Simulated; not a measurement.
**The energy per atom of NaLaF4 (P1)**

A reference phase for chemical potentials: NaLaF4 (P1).

Program: an electronic-structure code. Level of theory: plane-wave PAW DFT, PBEsol; relaxation of a reference phase for chemical potentials; PAW set soft_1. Results are calculated unless marked as measured.

### Step 1. Set-up

The cell holds 18 atoms: 3 Na, 3 La and 12 F. Cell: a = 6.128 Å, b = 7.191 Å, c = 7.209 Å, α = 64.0°, β = 64.9°, γ = 65.0°.

### Step 2. Reference phase

Lattice and positions are set free, within the symmetry that the program keeps.

The input, pbesol/input.yaml:

```yaml
crystal:
  lattice:
    - [6.1277535, 0.0, 0.0]
    - [3.0416108, 6.5165016, 0.0]
    - [3.0570628, 2.062057, 6.1944495]
  atoms:
    - { symbol: Na, position: [0.66692345, 0.48824176, 0.15947592] }
    - { symbol: Na, position: [0.66262903, 0.01365395, 0.67445775] }
    - { symbol: Na, position: [0.32994909, 0.44415044, 0.89281178] }
    - { symbol: La, position: [0.00447564, 0.00572611, 0.98957254] }
    - { symbol: La, position: [0.9962428, 0.50547921, 0.49894889] }
    - { symbol: La, position: [0.33685686, 0.93046277, 0.39816322] }
    - { symbol: F, position: [0.58618368, 0.71963085, 0.65686559] }
    - { symbol: F, position: [0.59429622, 0.17927944, 0.19113096] }
    - { symbol: F, position: [0.37721418, 0.01301793, 0.01868736] }
    - { symbol: F, position: [0.37250658, 0.54771388, 0.49120954] }
    - { symbol: F, position: [0.02912051, 0.2850556, 0.3093965] }
    - { symbol: F, position: [0.04102433, 0.82705837, 0.75916024] }
    - { symbol: F, position: [0.26143505, 0.62924041, 0.1215253] }
    - { symbol: F, position: [0.28019489, 0.13765086, 0.61739732] }
    - { symbol: F, position: [0.74816487, 0.25175755, 0.74169177] }
    - { symbol: F, position: [0.75728395, 0.73800197, 0.22257009] }
    - { symbol: F, position: [0.98535404, 0.38903697, 0.87888128] }
    - { symbol: F, position: [0.97014383, 0.89484093, 0.37805095] }
basis:
  ecutwfc: 420
  xc_grid: 2
hamiltonian:
  xc: pbesol
  pseudopotentials: { kind: paw, paw: { folder: soft_1 }, xc_functional: pbe }
kpoints:
  mp_grid: { grid: [5, 5, 5] }
scf:
  occupations: { method: fermi_dirac, width: 0.01 }
  max_iter: 150
output:
  forces: true
  stress: true
relax:
  f_tol: 0.01
  max_steps: 60
  cell: {}
checkpoint:
  write: "../pbesol.run"
  compress: false
  write_wavefunctions: false
  write_every: 100000
```

Launch:

```bash
> dft run input.yaml --threads 4 --pin off --max-ram 7536MiB --backend cpu --events-out ev --progress --plain --runs-dir out
```

Numbers of over 12 decimals in the logs are rounded to 6 here.

The program printed:

```text
[... repeated set-up lines and file paths are left out, and long positions are rounded to six places ...]
Engine: dft, aarch64-unknown-linux-gnu
Pseudopotentials: kind: paw
Pseudopotential: Na, paw, valence charge 9, recommended cutoff 420 eV (normal), soft_1/Na.paw
Pseudopotential: La, paw, valence charge 11, recommended cutoff 420 eV (normal), soft_1/La.paw
Pseudopotential: F, paw, valence charge 7, recommended cutoff 420 eV (normal), soft_1/F.paw
Functional definition: PBEsol
  exchange = pbesol_x
  correlation = pbesol_c
Crystal: 18 atoms, lattice volume = 247.354 Å³
Basis set: ecut = 420 eV, 4819 PW (Γ), exchange–correlation on 90×100×100 points (8 copies of the dense FFT grid, shifted against one another)
Bands: 90, of which v1, the nominal top of the filled ones, is band 72 counted from 1 (71 counted from 0)
Symmetry: 1 space group operations
Space group: P1 (ITA 1), of the structure as read, at distance tolerance 6.3e-5 Å
k-points: 63 of 125 (time reversal used)
Non-local potential: Na, projectors of the file, l = 0: 3, l = 1: 2, l = 2: 1
Non-local potential: La, projectors of the file, l = 0: 3, l = 1: 2, l = 2: 2, l = 3: 3
Non-local potential: F, projectors of the file, l = 0: 2, l = 1: 2, l = 2: 1
PAW form: soft (Blöchl's): semilocal exchange-correlation on the pseudo side does not see the compensation charge
PAW frozen core: Na, regenerated for the run's functional, and the local potential with it (the file was generated under x = pbe(κ = 0.804, μ = 0.219515), c = pbe(β = 0.066725))
PAW frozen core: La, regenerated for the run's functional, and the local potential with it (the file was generated under x = pbe(κ = 0.804, μ = 0.219515), c = pbe(β = 0.066725))
PAW frozen core: F, regenerated for the run's functional, and the local potential with it (the file was generated under x = pbe(κ = 0.804, μ = 0.219515), c = pbe(β = 0.066725))
PAW one-centre angular grid: Na, 110 points (default); XC on 64 Gauss nodes
PAW one-centre angular grid: La, 590 points (default); XC on 64 Gauss nodes
PAW one-centre angular grid: F, 110 points (default); XC on 64 Gauss nodes
Initial density: superposition of atomic densities (chi_scale 0.1, normalization cell, long waves kept (reshape's long-wave potential 0.01 eV rms))
Initial wavefunctions: pseudopotential atomic-orbital guess
Functional: x = pbesol(κ = 0.804, μ = 0.123457), c = pbesol(β = 0.046)
SCF iter   1: F=—  HF=-32566.079071 eV  |F-HF|=—  |Δ(HF+E_count)|=         —  Δρ=1.80e-1  dr2=8.23e1  ethr=3.10e-3  ⟨swp⟩=6.0  Hψ=19446  notcnv=0
preconditioner: auto → Resta (q_TF=auto, 2.493 Å⁻¹)  ε∞=8.5  [insulator: Δε(μ)=1.329 eV  Ē_g=9.212 eV  σ=0.010 eV  W_gap=1.00  n_scr=60 (ndim 8)  ℏωp=25.2 eV  f_vac=0.003  D(μ)=0.00/eV (n_scr^D=0)  ε∞_Penn≈8.5]
SCF iter   2: F=—  HF=-32554.757430 eV  |F-HF|=—  |Δ(HF+E_count)|=    1.13e1  Δρ=6.10e-2  dr2=1.52e1  ethr=3.10e-3  ⟨swp⟩=3.0  Hψ=12827  notcnv=0  defer=152
SCF iter   3: F=—  HF=-32551.964079 eV  |F-HF|=—  |Δ(HF+E_count)|=    2.79e0  Δρ=3.39e-2  dr2=4.95e0  ethr=3.10e-3  ⟨swp⟩=3.8  Hψ=14857  notcnv=0  defer=190
SCF iter   4: F=—  HF=-32550.412444 eV  |F-HF|=—  |Δ(HF+E_count)|=    1.55e0  Δρ=1.12e-2  dr2=4.27e-1  ethr=3.10e-3  ⟨swp⟩=3.4  Hψ=12423  notcnv=0  defer=252
SCF iter   5: F=—  HF=-32550.282423 eV  |F-HF|=—  |Δ(HF+E_count)|=   1.30e-1  Δρ=3.92e-3  dr2=3.81e-2  ethr=2.96e-4  ⟨swp⟩=5.8  Hψ=13025  notcnv=0  defer=253
SCF iter   6: F=—  HF=-32550.275930 eV  |F-HF|=—  |Δ(HF+E_count)|=   6.49e-3  Δρ=2.23e-3  dr2=8.72e-3  ethr=2.65e-5  ⟨swp⟩=9.4  Hψ=15881  notcnv=0  defer=165
SCF iter   7: F=—  HF=-32550.273514 eV  |F-HF|=—  |Δ(HF+E_count)|=   2.42e-3  Δρ=7.64e-4  dr2=1.42e-3  ethr=6.06e-6  ⟨swp⟩=8.2  Hψ=13224  notcnv=0  defer=163
SCF iter   8: F=—  HF=-32550.273174 eV  |F-HF|=—  |Δ(HF+E_count)|=   3.40e-4  Δρ=2.92e-4  dr2=3.62e-4  ethr=9.88e-7  ⟨swp⟩=6.5  Hψ=12834  notcnv=0  defer=156
SCF iter   9: F=—  HF=-32550.273147 eV  |F-HF|=—  |Δ(HF+E_count)|=   2.73e-5  Δρ=1.14e-4  dr2=5.40e-5  ethr=2.51e-7  ⟨swp⟩=3.4  Hψ=10073  notcnv=0  defer=141
SCF iter  10: F=—  HF=-32550.273154 eV  |F-HF|=—  |Δ(HF+E_count)|=   7.52e-6  Δρ=8.76e-5  dr2=1.22e-5  ethr=3.75e-8  ⟨swp⟩=2.3  Hψ=10883  notcnv=0  defer=138
SCF iter  11: F=—  HF=-32550.273154 eV  |F-HF|=—  |Δ(HF+E_count)|=   3.91e-7  Δρ=1.45e-5  dr2=7.41e-7  ethr=8.48e-9  ⟨swp⟩=2.0  Hψ=9775  notcnv=0  defer=136
SCF iter  12: F=—  HF=-32550.273154 eV  |F-HF|=—  |Δ(HF+E_count)|=   5.55e-7  Δρ=8.23e-6  dr2=1.39e-7  ethr=5.14e-10  ⟨swp⟩=2.0  Hψ=9792  notcnv=0  defer=135
SCF iter  13: F=-32550.273154 eV  HF=-32550.273154 eV  |F-HF|=1.03e-8  |Δ(HF+E_count)|=   1.61e-8  Δρ=3.35e-6  dr2=2.64e-8  ethr=6.94e-11  ⟨swp⟩=4.0  Hψ=19152  notcnv=0
SCF 1 converged in 13 iterations: F = -32550.273154 eV  dr2 = 2.64e-8
  greatest PAW one-centre occupation: 0.999 electrons in one spin orbital (limit 2), on the Na atom at site 1 (counted from 0), in its partial waves of l = 0
relax step   1: F+E_penalty+E_count = -32550.27315425 eV  Δ(F+E_penalty+E_count) = +0.000e0 eV  max|allowed force component| = 1.589e-1 eV/Å  Δτ_max = 0.0000 Å  P = -0.621 GPa  Ω = 247.354 Å³  (13 SCF iters, dr2 threshold 1.00e-7 eV, accepted)
[... the SCF cycles and remarks between the steps are left out from here to the last step ...]
relax step   2: F+E_penalty+E_count = -32550.28314958 eV  Δ(F+E_penalty+E_count) = -9.995e-3 eV  max|allowed force component| = 1.092e-1 eV/Å  Δτ_max = 0.0401 Å  P = +1.357 GPa  Ω = 245.200 Å³  energy of the carried Pulay correction = +4.809e-3 eV  (7 SCF iters, dr2 threshold 1.80e-6 eV, accepted)
relax step   3: F+E_penalty+E_count = -32550.29367054 eV  Δ(F+E_penalty+E_count) = -1.052e-2 eV  max|allowed force component| = 2.450e-2 eV/Å  Δτ_max = 0.0130 Å  P = +0.155 GPa  Ω = 247.355 Å³  energy of the carried Pulay correction = -1.897e-6 eV  (5 SCF iters, dr2 threshold 1.80e-6 eV, accepted)
relax step   4: F+E_penalty+E_count = -32550.29313498 eV  Δ(F+E_penalty+E_count) = +5.356e-4 eV  max|allowed force component| = 3.794e-2 eV/Å  Δτ_max = 0.0610 Å  P = -0.025 GPa  Ω = 248.112 Å³  energy of the carried Pulay correction = -1.683e-3 eV  (8 SCF iters, dr2 threshold 1.02e-7 eV, accepted)
relax step   5: F+E_penalty+E_count = -32550.29415503 eV  Δ(F+E_penalty+E_count) = -1.020e-3 eV  max|allowed force component| = 5.265e-3 eV/Å  Δτ_max = 0.0251 Å  P = +0.002 GPa  Ω = 248.010 Å³  energy of the carried Pulay correction = -1.456e-3 eV  (7 SCF iters, dr2 threshold 9.00e-8 eV, accepted)
Initial wavefunctions: pseudopotential atomic-orbital guess (no wavefunctions were taken with the density)
iter 1 solved again at ethr=1.60e-7 eV; its pass at ethr=3.10e-3 eV (dr2=2.31e-4 eV) is discarded
SCF iter   1: F=—  HF=-32550.295999 eV  |F-HF|=—  |Δ(HF+E_count)|=         —  Δρ=7.27e-5  dr2=1.15e-6  ethr=1.60e-7  ⟨swp⟩=3.7  Hψ=36282  notcnv=0
SCF iter   2: F=—  HF=-32550.296050 eV  |F-HF|=—  |Δ(HF+E_count)|=   5.13e-5  Δρ=3.61e-5  dr2=2.84e-7  ethr=7.97e-10  ⟨swp⟩=2.0  Hψ=9836  notcnv=0
SCF iter   3: F=—  HF=-32550.296070 eV  |F-HF|=—  |Δ(HF+E_count)|=   2.00e-5  Δρ=7.50e-6  dr2=3.85e-8  ethr=1.98e-10  ⟨swp⟩=2.1  Hψ=8237  notcnv=0
SCF iter   4: F=—  HF=-32550.296070 eV  |F-HF|=—  |Δ(HF+E_count)|=   3.78e-7  Δρ=7.55e-7  dr2=1.10e-9  ethr=2.67e-11  ⟨swp⟩=2.0  Hψ=9840  notcnv=0
SCF iter   5: F=—  HF=-32550.296070 eV  |F-HF|=—  |Δ(HF+E_count)|=   1.14e-9  Δρ=3.10e-7  dr2=2.54e-10  ethr=1.00e-12  ⟨swp⟩=4.4  Hψ=19407  notcnv=0
SCF iter   6: F=-32550.296070 eV  HF=-32550.296070 eV  |F-HF|=1.09e-11  |Δ(HF+E_count)|=  1.60e-10  Δρ=1.53e-7  dr2=4.56e-11  ethr=1.00e-12  ⟨swp⟩=4.0  Hψ=18531  notcnv=0
SCF 6 converged in 6 iterations: F = -32550.296070 eV  dr2 = 4.56e-11
relax step   6: F+E_penalty+E_count = -32550.29607018 eV  Δ(F+E_penalty+E_count) = -1.915e-3 eV  max|allowed force component| = 5.292e-3 eV/Å  Δτ_max = 0.0000 Å  P = +0.017 GPa  Ω = 248.010 Å³  stress off target by 4.05e-2 GPa  SCF on the basis re-selected at this cell (its energy is not comparable with the rows above)  (6 SCF iters)
basis re-selected at this cell: Δ(F+E_penalty+E_count) = -1.915e-3 eV, ΔP = +0.015 GPa vs the last step (what re-selecting the basis moved, of the pressure what is left beyond the Pulay correction that the steps carried, after the strain that the cell walked [...]
SCF converged after 6 iterations
Free energy (F): -32550.296070 eV
Harris-Foulkes:  -32550.296070 eV  (|F-HF|=1.09e-11)
Internal energy: -32550.296070 eV  (E = F + TS)
E sigma→0 (E₀):  -32550.296070 eV
Fermi energy:    7.029517 eV
--- Per-component energies (eV) ---
  E_band       = -1021.156675
  E_kinetic    = 3272.214415
  E_local      = -11511.923589  (includes V_loc(G=0)·N_el)
  E_nonlocal   = 2150.472599
  E_hartree    = 4107.299218
  E_xc         = -1452.904905
  E_vxc        = -1760.097533  (∫ρ·V_xc dr)
  E_paw        = -19212.611018  (= ΣΔE_a)
  E_vpaw       = -1386.429469  (= ΣTr[D̂ρ^β])
  E_aug_tail   = 0.008589  (compensation charges beyond the density's cutoff)
  E_ewald      = -9904.031882
  E_core_change = 1.180502  (= ΣΔE_core)
  E_smearing   = -0.000000  (= −TS)
  E_closure    = 0.000000  (closes the sum)
  Σ components = -32550.296070   (vs F -32550.296070, Δ=0.00e0)
--- Forces (eV/Å), atoms counted from 1 ---
  atom   1  Na    -0.00006669    -0.00046711     0.00080233
  atom   2  Na     0.00095217     0.00034996    -0.00080969
  atom   3  Na     0.00166066     0.00019073    -0.00059724
  atom   4  La    -0.00193686     0.00468050     0.00125392
  atom   5  La     0.00058637    -0.00327284     0.00142002
  atom   6  La    -0.00237115     0.00213060    -0.00529176
  atom   7  F      0.00174481     0.00184416     0.00205992
  atom   8  F     -0.00079695    -0.00249421     0.00026694
  atom   9  F      0.00023432    -0.00168233    -0.00117631
  atom  10  F      0.00106149     0.00036735     0.00026087
  atom  11  F      0.00027290    -0.00128581     0.00128232
  atom  12  F     -0.00236931     0.00008462     0.00030016
  atom  13  F      0.00159242    -0.00035787    -0.00131628
  atom  14  F      0.00099851    -0.00106581     0.00071548
  atom  15  F      0.00077051    -0.00061294     0.00087769
  atom  16  F     -0.00247251     0.00018117     0.00016957
  atom  17  F      0.00076835     0.00194498    -0.00173224
  atom  18  F     -0.00062961    -0.00053424     0.00151144
  max |Σ_I F_I| component: 2.87e-6 eV/Å
--- Stress (GPa, compression-positive) ---
        0.039523       0.000077       0.000904
        0.000077       0.014779       0.033382
        0.000904       0.033382      -0.003711
  P = ⅓ Tr σ = 0.0169 GPa (0.169 kbar)
--- Relaxed structure (5 steps of the walk, 5 accepted, 1 SCFs on fresh bases) ---
  F+E_penalty+E_count = -32550.29607018 eV   max|allowed force component| = 5.292e-3 eV/Å   (the final SCF, on the basis selected at the relaxed cell)
  cell:  # Å, volume = 248.0097 Å³
    - [6.154659, 0.00350408, -0.000964207]
    - [3.058692, 6.523065, 0.031676]
    - [3.070690, 2.095897, 6.188996]
  atoms:
    - { symbol: Na, position: [0.666453, 0.484974, 0.163749] }
    - { symbol: Na, position: [0.663016, 0.008606, 0.678333] }
    - { symbol: Na, position: [0.329345, 0.438596, 0.898199] }
    - { symbol: La, position: [0.003774, 0.006319, 0.989538] }
    - { symbol: La, position: [0.996838, 0.506539, 0.497495] }
    - { symbol: La, position: [0.336218, 0.930684, 0.399015] }
    - { symbol: F, position: [0.589741, 0.718550, 0.651548] }
    - { symbol: F, position: [0.595021, 0.176796, 0.187789] }
    - { symbol: F, position: [0.370085, 0.015805, 0.021592] }
    - { symbol: F, position: [0.366786, 0.551263, 0.490974] }
    - { symbol: F, position: [0.036592, 0.287731, 0.307195] }
    - { symbol: F, position: [0.045148, 0.828084, 0.760131] }
    - { symbol: F, position: [0.258752, 0.631947, 0.121990] }
    - { symbol: F, position: [0.280458, 0.137858, 0.616921] }
    - { symbol: F, position: [0.752738, 0.250531, 0.738197] }
    - { symbol: F, position: [0.755546, 0.740164, 0.222984] }
    - { symbol: F, position: [0.981855, 0.388853, 0.877162] }
    - { symbol: F, position: [0.971632, 0.896695, 0.377184] }
```

Elapsed: 3.6 min, on 4 threads of Arm Neoverse V2, shared host; peak memory 1.4 GiB.

The steps of the relaxation:

| step | energy less that of the first step (eV) | largest force component (eV/Å) | pressure (GPa) | volume (Å³) |
| --- | --- | --- | --- | --- |
| 1 | 0.0000 | 0.1589 | -0.62 | 247.35 |
| 2 | -0.0100 | 0.1092 | 1.36 | 245.20 |
| 3 | -0.0205 | 0.0245 | 0.16 | 247.35 |
| 4 | -0.0200 | 0.0379 | -0.02 | 248.11 |
| 5 | -0.0210 | 0.0053 | 0.00 | 248.01 |
| 6* | -0.0229 | 0.0053 | 0.02 | 248.01 |

Relaxation steps marked * repeat the geometry before them on a plane-wave basis chosen anew for their cell, so energy and pressure can jump there.

| cell as run | before | after | change |
| --- | --- | --- | --- |
| a (Å) | 6.128 | 6.155 | +0.4 % |
| b (Å) | 7.191 | 7.205 | +0.2 % |
| c (Å) | 7.209 | 7.220 | +0.2 % |
| α (°) | 63.99 | 63.44 | -0.9 % |
| β (°) | 64.91 | 64.83 | -0.1 % |
| γ (°) | 64.98 | 64.85 | -0.2 % |
| volume (Å³/atom) | 13.74 | 13.78 | +0.3 % |

The atoms that moved most (Å, as changes of fractional coordinates times the final cell):

| atom | dx | dy | dz | length |
| --- | --- | --- | --- | --- |
| F11 | 0.047 | 0.013 | -0.014 | 0.051 |
| Na3 | -0.004 | -0.025 | 0.033 | 0.042 |
| F9 | -0.026 | 0.024 | 0.018 | 0.040 |
| F7 | 0.002 | -0.018 | -0.033 | 0.038 |
| Na2 | -0.001 | -0.025 | 0.024 | 0.034 |
| F8 | -0.013 | -0.023 | -0.021 | 0.034 |
| F10 | -0.025 | 0.023 | -0.001 | 0.034 |
| F12 | 0.031 | 0.009 | 0.006 | 0.033 |

The relaxed structure:

```xyz
18
Lattice="6.1547 0.0035 -0.0010 3.0587 6.5231 0.0317 3.0707 2.0959 6.1890" Properties=species:S:1:pos:R:3 pbc="T T T"
Na    6.0880    3.5091    1.0282
Na    6.1899    1.4802    4.1978
Na    6.1266    4.7447    5.5725
La    3.0811    2.1152    6.1244
La    9.2122    4.3504    3.0941
La    6.1412    6.9084    2.4987
F     7.8282    6.0548    4.0546
F     4.7796    1.5489    1.1672
F     2.3924    0.1497    0.1338
F     5.4512    4.6262    3.0557
F     2.0486    2.5209    1.9103
F     5.1448    6.9950    4.7306
F     3.9001    4.3788    0.7748
F     4.0422    2.1932    3.8222
F     7.6659    3.1841    4.5759
F     7.5988    5.2981    1.4028
F     9.9259    4.3784    5.4401
F     9.8810    6.6431    2.3619
```

Numbers from this step:

- energy per atom on the program's zero: -1808.3498 eV

The relaxation ends with a largest force component of 0.0053 eV/Å and a pressure of 0.02 GPa.

### Step 3. What came out

```json
{"formation energy from Na (bcc), La (dhcp) and F (F2 molecule)": "-3.693 eV/atom", "volume per atom, start and end": "13.74 and 13.78 Å³", "cell vectors at the end, lengths": "6.155, 7.205, 7.220 Å"}
```

**Reading.** The cell grew by 0.3 % in volume. From the first step to the last the energy fell by 0.023 eV, across changes of basis, and the largest move was 0.05 Å (F11). The energy per atom is on the program's own zero and has a meaning only in differences between runs alike.

[Logs are printed without paths, hosts, clocks, repeated set-up lines and the standing remarks that a program may print on its own settings, such as how far it seeks lower states.]

[Elemental Th, Pa, Ac and Ra were run at their measured lattice, without relaxation.]

[Hosts, paths, dates, database ids (printed as entryN), source tags and the programs' standing remarks are cut or masked in the printed files.]
